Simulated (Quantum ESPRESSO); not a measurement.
# ZnS (F-43m): zone-centre phonons, part 3 of 3

Which modes does ZnS (F-43m) have at the zone centre?

Quantum ESPRESSO 7.5; DFT LDA, scalar-relativistic, plane waves, PseudoDojo norm-conserving pseudopotentials.

So far. Step 6 (Modes with the sum rule): The rule moves no optical mode by more than 0.1 cm⁻¹. Step 7 (Modes along a direction of q (1 0 0)): The field moves one mode, from 291 to 348 cm⁻¹; the others stay.

The database entry behind the starting cell differs from later determinations by our own check (about 0.1 % short), so it need not match the best structure at ambient conditions.

### Step 11. Zone-centre response, volume × 0.97

It starts from a fresh copy of the ground state of step 10.

The input, ph.in:

```
phonons
&INPUTPH
  prefix = 'x'
  outdir = './tmp'
  fildyn = 's.dyn'
  tr2_ph = 1.0d-18
  epsil  = .true.
/
0.000000000000 0.000000000000 0.000000000000
```

The run is started by

```bash
OMP_NUM_THREADS=1 mpirun -n 4 ph.x -nk 4 -in ph.in > ph.out
```

Output:

```text
[banners, grids, parts of the stress and lines that vanish by symmetry left out]
[banner, memory and clock lines left out]
Program PHONON v.7.5

[...]
Exchange-correlation= PW
                           (   1   4   0   0   0   0   0)
[...]
kinetic-energy cut-off    =      92.0000  Ry
     charge density cut-off    =     368.0000  Ry
     convergence threshold     =      1.0E-18
[...]
Exchange-correlation= PW
                           (   1   4   0   0   0   0   0)
[...]
q = (   0.0000000   0.0000000   0.0000000 )
     25 Sym.Ops. (with q -> -q+G )
     G cutoff =  915.3893  (  29003 G-vectors)     FFT grid: ( 45, 45, 45)
     number of k points=    72
[...]
Mode symmetry, T_d (-43m)  point group:
[...]
Dielectric constant
[...]
End of electric fields calculation
          Dielectric constant in cartesian axis
          (       6.220235016       0.000000000       0.000000000 )
          (       0.000000000       6.220235016      -0.000000000 )
          (       0.000000000      -0.000000000       6.220235016 )
          Effective charges (d Force / dE) in cartesian axis without acoustic sum rule applied (asr)
           atom    1  Zn    Mean Z*:        1.86389
      Ex  (        1.86389       -0.00000       -0.00000 )
      Ey  (       -0.00000        1.86389        0.00000 )
      Ez  (       -0.00000        0.00000        1.86389 )
           atom    2  S     Mean Z*:       -1.86490
      Ex  (       -1.86490        0.00000        0.00000 )
      Ey  (       -0.00000       -1.86490        0.00000 )
      Ez  (        0.00000        0.00000       -1.86490 )
          Effective charges Sum: Mean:       -0.00101
[...]
Effective charges (d Force / dE) in cartesian axis with asr applied:
           atom    1  Zn    Mean Z*:        1.86439
[...]
atom    2  S     Mean Z*:       -1.86439
[...]
Representation #   1 modes #   1   2   3
[...]
End of self-consistent calculation
     Convergence has been achieved
     Representation #   2 modes #   4   5   6
[...]
iter #   3   av.it.:  18.4
      thresh= 8.734E-05 alpha_mix =  0.700 |ddv_scf|^2 =  2.719E-09
```

Elapsed: 9.3 min, on 4 MPI ranks of Arm Neoverse V1, shared host.

The run was cut off at its time limit.

### Step 12. Self-consistent run for the response, volume × 1.03

The input, scf.in:

```
&CONTROL
  calculation = 'scf'
  prefix      = 'x'
  outdir      = './tmp'
  pseudo_dir  = './pseudo'
  tprnfor     = .true.
  tstress     = .true.
/
&SYSTEM
  ibrav       = 2
  celldm(1)   = 10.10991219
  nat         = 2
  ntyp        = 2
  ecutwfc     = 92.0
  occupations = 'fixed'
  nbnd        = 15
/
&ELECTRONS
  conv_thr         = 1.0d-12
  mixing_beta      = 0.7
  electron_maxstep = 100
/
ATOMIC_SPECIES
 Zn     65.3800  Zn.upf
 S      32.0600  S.upf
ATOMIC_POSITIONS crystal
 Zn     0.250000000   0.250000000   0.250000000
 S      0.000000000   0.000000000   0.000000000
K_POINTS automatic
 12 12 12 0 0 0
```

The run is started by

```bash
OMP_NUM_THREADS=1 mpirun -n 4 pw.x -nk 4 -in scf.in > scf.out
```

Output:

```text
[banners, grids, parts of the stress and lines that vanish by symmetry left out]
[banner, memory and clock lines left out]
Program PWSCF v.7.5

[...]
kinetic-energy cutoff     =      92.0000  Ry
     charge density cutoff     =     368.0000  Ry
     scf convergence threshold =      1.0E-12
[...]
Exchange-correlation= SLA  PW   NOGX NOGC
                           (   1   4   0   0   0   0   0)
[...]
24 Sym. Ops. (no inversion) found
[...]
number of k points=    72
[...]
End of self-consistent calculation
[...]
highest occupied, lowest unoccupied level (ev):     7.4763    9.4674
!    total energy              =    -440.08010597 Ry
[...]
convergence has been achieved in  10 iterations
[...]
atom    1 type  1   force =     0.00000000    0.00000000    0.00000000
     atom    2 type  2   force =     0.00000000    0.00000000    0.00000000
     Total force =     0.000000     Total SCF correction =     0.000000
[...]
total   stress  (Ry/bohr**3)                   (kbar)     P=      -23.55
[...]
XML data file, charge density, pseudopotentials, collected wavefunctions
```

It took 23 s on 4 MPI ranks.

Numbers from this step:

| Quantity | Value |
| --- | --- |
| volume per atom | 19.14 Å³ |
| pressure | -2.355 GPa |
| gap on the k-mesh | 1.991 eV |

### Step 13. Linear response at Γ, volume × 1.03

It starts from a fresh copy of the ground state of step 12.

ph.in is that of step 11.

The run is started by

```bash
OMP_NUM_THREADS=1 mpirun -n 4 ph.x -nk 4 -in ph.in > ph.out
```

Output:

```text
[banners, grids, parts of the stress and lines that vanish by symmetry left out]
[banner, memory and clock lines left out]
Program PHONON v.7.5

[...]
Exchange-correlation= PW
                           (   1   4   0   0   0   0   0)
[...]
kinetic-energy cut-off    =      92.0000  Ry
     charge density cut-off    =     368.0000  Ry
     convergence threshold     =      1.0E-18
[...]
Exchange-correlation= PW
                           (   1   4   0   0   0   0   0)
[...]
q = (   0.0000000   0.0000000   0.0000000 )
     25 Sym.Ops. (with q -> -q+G )
     G cutoff =  952.7585  (  30827 G-vectors)     FFT grid: ( 45, 45, 45)
     number of k points=    72
[...]
Mode symmetry, T_d (-43m)  point group:
[...]
Dielectric constant
[...]
End of electric fields calculation
          Dielectric constant in cartesian axis
          (       6.245550798       0.000000000       0.000000000 )
          (       0.000000000       6.245550798       0.000000000 )
          (       0.000000000       0.000000000       6.245550798 )
          Effective charges (d Force / dE) in cartesian axis without acoustic sum rule applied (asr)
           atom    1  Zn    Mean Z*:        1.94977
      Ex  (        1.94977        0.00000       -0.00000 )
      Ey  (       -0.00000        1.94977       -0.00000 )
      Ez  (       -0.00000       -0.00000        1.94977 )
           atom    2  S     Mean Z*:       -1.95093
      Ex  (       -1.95093        0.00000       -0.00000 )
      Ey  (        0.00000       -1.95093       -0.00000 )
      Ez  (        0.00000        0.00000       -1.95093 )
          Effective charges Sum: Mean:       -0.00115
[...]
Effective charges (d Force / dE) in cartesian axis with asr applied:
           atom    1  Zn    Mean Z*:        1.95035
[...]
atom    2  S     Mean Z*:       -1.95035
[...]
Representation #   1 modes #   1   2   3
[...]
End of self-consistent calculation
     Convergence has been achieved
     Representation #   2 modes #   4   5   6
[...]
[... iterations left out ...]
      iter #   4   av.it.:  18.5
      thresh= 5.227E-06 alpha_mix =  0.700 |ddv_scf|^2 =  2.230E-10
```

The job ended after 10 min (4 MPI ranks).

The run was cut off at its time limit.

### Step 14. Ground state, volume × 1.06

scf.in: that of step 12 with these lines changed.

```diff
@@ -10,3 +10,3 @@
   ibrav       = 2
-  celldm(1)   = 10.10991219
+  celldm(1)   = 10.20712885
   nat         = 2
```

The run is started by

```bash
OMP_NUM_THREADS=1 mpirun -n 4 pw.x -nk 4 -in scf.in > scf.out
```

Output:

```text
[banners, grids, parts of the stress and lines that vanish by symmetry left out]
[banner, memory and clock lines left out]
Program PWSCF v.7.5

[...]
kinetic-energy cutoff     =      92.0000  Ry
     charge density cutoff     =     368.0000  Ry
     scf convergence threshold =      1.0E-12
[...]
Exchange-correlation= SLA  PW   NOGX NOGC
                           (   1   4   0   0   0   0   0)
[...]
24 Sym. Ops. (no inversion) found
[...]
number of k points=    72
[...]
End of self-consistent calculation
[...]
highest occupied, lowest unoccupied level (ev):     7.0519    8.9167
!    total energy              =    -440.07837832 Ry
[...]
convergence has been achieved in  12 iterations
[...]
atom    1 type  1   force =    -0.00000000    0.00000000   -0.00000000
     atom    2 type  2   force =     0.00000000    0.00000000   -0.00000000
     Total force =     0.000000     Total SCF correction =     0.000000
[...]
total   stress  (Ry/bohr**3)                   (kbar)     P=      -43.56
[...]
XML data file, charge density, pseudopotentials, collected wavefunctions
```

Run time: 25 s. Hardware: 4 MPI ranks.

Read from the output:

* volume per atom: 19.70 Å³
* pressure: -4.356 GPa
* gap on the k-mesh: 1.865 eV

### Step 15. Linear response at Γ, volume × 1.06

It starts from a fresh copy of the ground state of step 14.

ph.in is that of step 13.

The run is started by

```bash
OMP_NUM_THREADS=1 mpirun -n 4 ph.x -nk 4 -in ph.in > ph.out
```

Output:

```text
[banners, grids, parts of the stress and lines that vanish by symmetry left out]
[banner, memory and clock lines left out]
Program PHONON v.7.5

[...]
Exchange-correlation= PW
                           (   1   4   0   0   0   0   0)
[...]
kinetic-energy cut-off    =      92.0000  Ry
     charge density cut-off    =     368.0000  Ry
     convergence threshold     =      1.0E-18
[...]
Exchange-correlation= PW
                           (   1   4   0   0   0   0   0)
[...]
q = (   0.0000000   0.0000000   0.0000000 )
     25 Sym.Ops. (with q -> -q+G )
     G cutoff =  971.1700  (  31775 G-vectors)     FFT grid: ( 45, 45, 45)
     number of k points=    72
[...]
Mode symmetry, T_d (-43m)  point group:
[...]
Dielectric constant
[...]
End of electric fields calculation
          Dielectric constant in cartesian axis
          (       6.274831372      -0.000000000      -0.000000000 )
          (      -0.000000000       6.274831372      -0.000000000 )
          (      -0.000000000       0.000000000       6.274831372 )
          Effective charges (d Force / dE) in cartesian axis without acoustic sum rule applied (asr)
           atom    1  Zn    Mean Z*:        1.98982
      Ex  (        1.98982       -0.00000       -0.00000 )
      Ey  (       -0.00000        1.98982        0.00000 )
      Ez  (       -0.00000       -0.00000        1.98982 )
           atom    2  S     Mean Z*:       -1.99107
      Ex  (       -1.99107        0.00000       -0.00000 )
      Ey  (       -0.00000       -1.99107       -0.00000 )
      Ez  (        0.00000       -0.00000       -1.99107 )
          Effective charges Sum: Mean:       -0.00125
[...]
Effective charges (d Force / dE) in cartesian axis with asr applied:
           atom    1  Zn    Mean Z*:        1.99044
[...]
atom    2  S     Mean Z*:       -1.99044
[...]
Representation #   1 modes #   1   2   3
[...]
End of self-consistent calculation
     Convergence has been achieved
     Representation #   2 modes #   4   5   6
[...]
[... iterations left out ...]
      iter #   8   av.it.:  18.9
      thresh= 1.397E-09 alpha_mix =  0.700 |ddv_scf|^2 =  1.638E-18
```

It took 12 min on 4 MPI ranks.

The run was cut off at its time limit.

### Step 16. What came out

* space group after relaxation: F-43m
* volume per atom: 18.6 Å³
* gap on the k-mesh: 2.12 eV
* highest optical zone-centre mode (no LO-TO term): 291.2 cm⁻¹
* highest mode moved by the LO-TO term: 347.6 cm⁻¹
* mean high-frequency dielectric constant: 6.23
* largest Born charge in size (third of the trace): 1.91 e
* mean static dielectric constant: 8.87
* imaginary optical modes at the zone centre (no q mesh in this session): none

In words: At the LDA level the optical modes of ZnS (F-43m) at the zone centre (no LO-TO term) lie at 291 cm⁻¹. Along the directions run, the highest mode that the macroscopic field moves lies at 348 cm⁻¹. Lattice motion raises the mean dielectric constant from 6.227 to 8.871. The Born charge of Zn is 1.908 e against a formal charge of +2, close to the ionic value. The Lyddane-Sachs-Teller relation holds: (ωLO/ωTO)² is 1.42 and ε₀/ε∞ is 1.42. These are harmonic frequencies at zero temperature: anharmonic shifts and linewidths and thermal expansion are left out.

[Host names and launcher messages were left out of these logs when they were recorded.]

[Logs are printed without paths, hosts, clocks, repeated set-up lines and the standing remarks that a program may print on its own settings, such as how far it seeks lower states.]

[Hosts, paths, dates, database ids (printed as entryN), source tags and the programs' standing remarks are cut or masked in the printed files.]
